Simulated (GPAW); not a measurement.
# Optical spectrum of TlBr, level by level, part 2 of 2

Aim: to see which settings the spectrum of TlBr depends on, and what each costs.

GPAW 26.7.0; DFT, LDA, plane-wave PAW (GPAW data sets), scalar-relativistic, RPA, optical limit.

So far. Step 4 (Broadening, 0.3 eV): ε∞ goes from 6.08 to 6.05 and the main peak goes from 4.70 to 4.64 eV, at about the same cost with the bands' step included (this step alone took 9.4 s, against 9.8 s). Step 5 (Long-range kernel, α = 0.1 with scissors of 1.5 eV): ε∞ goes from 6.08 to 5.04 and the main peak goes from 4.70 to 6.17 eV, at about the same cost with the bands' step included (this step alone took 9.8 s, against 9.8 s). Kernel and scissors change together here, so their effects are mixed.

## (7) Bootstrap kernel with scissors of 1.5 eV (continued)

Level of this step: DFT, LDA, plane-wave PAW (GPAW data sets), scalar-relativistic, linear-response TDDFT with the bootstrap kernel, optical limit (GPAW).

The Im ε has structure finer than the step of the table below, so its rows give means over 0.5 eV, whole bins alone (the curve runs from 0 to 19.9 eV). Peaks (eV: height): base run 2.94: 5.52, 4.24: 11.0, 4.70: 12.1, 9.48: 2.51; bootstrap kernel with scissors of 1.5 eV 4.42: 10.2, 4.75: 8.19, 5.51: 16.2.

The runs together. The Im ε by photon energy; means over each step:

```tsv
photon energy (eV)	base run	bootstrap kernel with scissors of 1.5 eV
0.5	0.0335	0.0148
1.0	0.0931	0.0318
1.5	0.626	0.0542
2.0	0.476	0.0898
2.5	1.82	0.176
3.0	3.96	1.03
3.5	4.12	0.845
4.0	7.82	3.42
4.5	10.4	7.24
5.0	8.25	6.95
5.5	6.75	13.3
6.0	4.31	11.1
6.5	3.71	7.14
7.0	3.34	5.29
7.5	2.09	3.65
8.0	1.17	3.24
8.5	2.08	2.81
9.0	2.13	1.77
9.5	2.18	1.13
10.0	1.84	2.04
10.5	1.23	2.04
11.0	1.05	2.04
11.5	1.20	1.71
12.0	1.06	1.12
12.5	0.930	1.01
13.0	1.05	1.17
13.5	1.32	1.02
14.0	1.10	0.912
14.5	1.07	1.05
15.0	0.933	1.30
15.5	1.09	1.06
16.0	1.12	1.05
16.5	1.11	0.910
17.0	0.525	1.06
17.5	0.414	1.08
18.0	0.408	1.04
18.5	0.459	0.493
19.0	0.397	0.399
19.5	0.420	0.400
```

ε∞ goes from 6.08 to 5.63 and the main peak, at 4.70 eV before, now lies at 5.51 eV, at about the same cost with the bands' step included (this step alone took 9.7 s, against 9.8 s). Kernel and scissors change together here, so their effects are mixed.

## (8) Fewer bands

The geometry of step 3 again, with the band count changed.

How many empty bands does the window need?

This step: DFT, LDA, plane-wave PAW (GPAW data sets), scalar-relativistic, RPA, optical limit (GPAW 26.7.0).

File df.py:

```python
from gpaw.response.df import DielectricFunction

df = DielectricFunction('full.gpw', frequencies={'type': 'nonlinear', 'domega0': 0.03, 'omega2': 8},
                        ecut=80,
                        eta=0.1,
                        nbands=20,
                        txt='df.txt')
for direction in ['x']:
    df.get_dielectric_function(xc='RPA', direction=direction, filename=f'df_{direction}.csv')
```

Started as:

```
OMP_NUM_THREADS=1 python df.py
```

Output:

```text
Using integrator: PointIntegrator
NonLinearFrequencyDescriptor(from 0.000 to 31.274 eV, 399 points)
Nonperiodic BCs:  [False False False]
Using integrator: PointIntegrator
NonLinearFrequencyDescriptor(from 0.000 to 31.274 eV, 399 points)
Nonperiodic BCs:  [False False False]

Calculating chi0 body with:
    Ground state adapter containing:
    Number of spins: 1
    Number of kpoints: 512
    Number of irreducible kpoints: 35
    Number of completely occupied states: 10
    Number of partially occupied states: 10

    Linear response parametrization:
    q_c: [0.0, 0.0, 0.0]
[...]
Calculating chi0 optical extensions with:
    Ground state adapter containing:
    Number of spins: 1
    Number of kpoints: 512
    Number of irreducible kpoints: 35
    Number of completely occupied states: 10
    Number of partially occupied states: 10

    Linear response parametrization:
    Number of frequency points: 399
    Planewave cutoff: 80.0
    Number of bands: 20
    Number of planewaves: 93
    Broadening (eta): 0.1
Integrating chi0 head and wings.

Symmetries of q_c:
    Direct symmetries (Uq -> q): 48
    Indirect symmetries (TUq -> q): 0
In total 48 allowed symmetries.

35 groups of equivalent kpoints. 93.1640625% reduction.

Integral kind: spectral function wings
```

Run time: 7.2 s. Hardware: 1 thread of Intel Xeon Platinum 8259CL at 2.50GHz (Skylake/Cascade Lake), shared host; peak memory 0.38 GiB.

This step gave:

| Quantity | Value |
| --- | --- |
| electronic dielectric constant ε∞, mean over x, y and z (by symmetry where fewer were run) | 6.040 |
| main peak of Im epsilon, first axis | 4.699 eV |

The runs together. Im ε against photon energy; read off at these points:

```tsv
photon energy (eV)	base run	fewer bands
0.00	0	0
0.50	0.0328	0.0326
1.00	0.0871	0.0867
1.50	0.568	0.566
2.00	0.374	0.373
2.50	2.44	2.43
2.94	5.50	5.48
3.00	4.79	4.78
3.30	4.91	4.90
3.50	4.32	4.32
4.00	8.46	8.37
4.24	11.0	10.9
4.50	9.38	9.26
4.70	12.1	12.0
5.00	7.48	7.41
5.32	8.84	8.77
5.50	6.09	6.13
6.00	4.04	4.04
6.50	3.31	3.34
7.00	3.30	3.37
7.50	2.24	2.33
8.00	1.05	1.05
8.50	2.07	2.05
9.00	2.34	2.38
9.50	2.47	2.53
10.00	1.82	1.85
10.50	1.24	1.38
11.00	1.24	1.30
11.50	1.21	-
12.00	1.07	-
12.50	0.997	-
13.00	1.00	-
13.50	1.33	-
14.00	1.08	-
14.50	1.11	-
15.00	0.892	-
15.50	1.08	-
16.00	1.07	-
16.50	1.15	-
17.00	0.471	-
17.50	0.415	-
18.00	0.386	-
18.50	0.464	-
19.00	0.378	-
19.50	0.415	-
```

ε∞ goes from 6.08 to 6.04 and the main peak stays at 4.70 eV, at about the same cost with the bands' step included (this step alone took 7.2 s, against 9.8 s).

## (9) Cost and result

Missteps, static runs and runs along another axis are left out of this table.

Times include the step that made the bands; memory is that of the last step alone.

Times are for 1 thread of Intel Xeon Platinum 8259CL at 2.50GHz (Skylake/Cascade Lake), shared host. Results by setting:

```tsv
no.	run	electronic dielectric constant ε∞, mean over x, y and z (by symmetry where fewer were run)	main peak of Im epsilon, first axis (eV)	time	memory (GiB)
1	dielectric function, RPA	6.077	4.696	46 s	0.4
2	broadening, 0.3 eV	6.053	4.636	46 s	0.4
3	long-range kernel, α = 0.1 with scissors of 1.5 eV	5.036	6.173	46 s	0.4
4	bootstrap kernel with scissors of 1.5 eV	5.629	5.511	46 s	0.4
5	fewer bands	6.040	4.699	44 s	0.38
```

## (10) Summary of results

```
electronic dielectric constant ε∞, mean over x, y and z (by symmetry where fewer were run) (RPA) : 6.08
main peak of Im epsilon, first axis                                                              : 4.70 eV
centre of weight of the strongest loss peak in the window, first axis                            : 17.3 eV
```

**Reading.** ε∞, missteps apart, moves most in “long-range kernel, α = 0.1 with scissors of 1.5 eV” (-17 %) and “bootstrap kernel with scissors of 1.5 eV” (-7 %). It changes by under 1 % in “fewer bands” and “broadening, 0.3 eV”. On the mesh the gap is 1.63 eV and the least direct gap 1.63 eV. Across the runs of step 9 the electronic dielectric constant ε∞, mean over x, y and z (by symmetry where fewer were run) runs from 5.04 (long-range kernel, α = 0.1 with scissors of 1.5 eV) to 6.08 (dielectric function, RPA). In the base spectrum excitons and phonon-assisted transitions are missing; LDA gaps are as a rule too small, which pulls the onset down and ε∞ up, while the missing spin-orbit coupling works the other way with such heavy atoms. Long-range and bootstrap kernels model the attraction of electron and hole only roughly. Spin-orbit coupling is left out although heavy atoms are present. The sum runs over mesh points, so small or evenly spaced maxima can still be ripples of the mesh.

[Machine, clock and banner lines and Python warnings are left out of the logs.]

[Logs are printed without paths, hosts, clocks, repeated set-up lines and the standing remarks that a program may print on its own settings, such as how far it seeks lower states.]

[Hosts, paths, dates, database ids (printed as entryN), source tags and the programs' standing remarks are cut or masked in the printed files.]
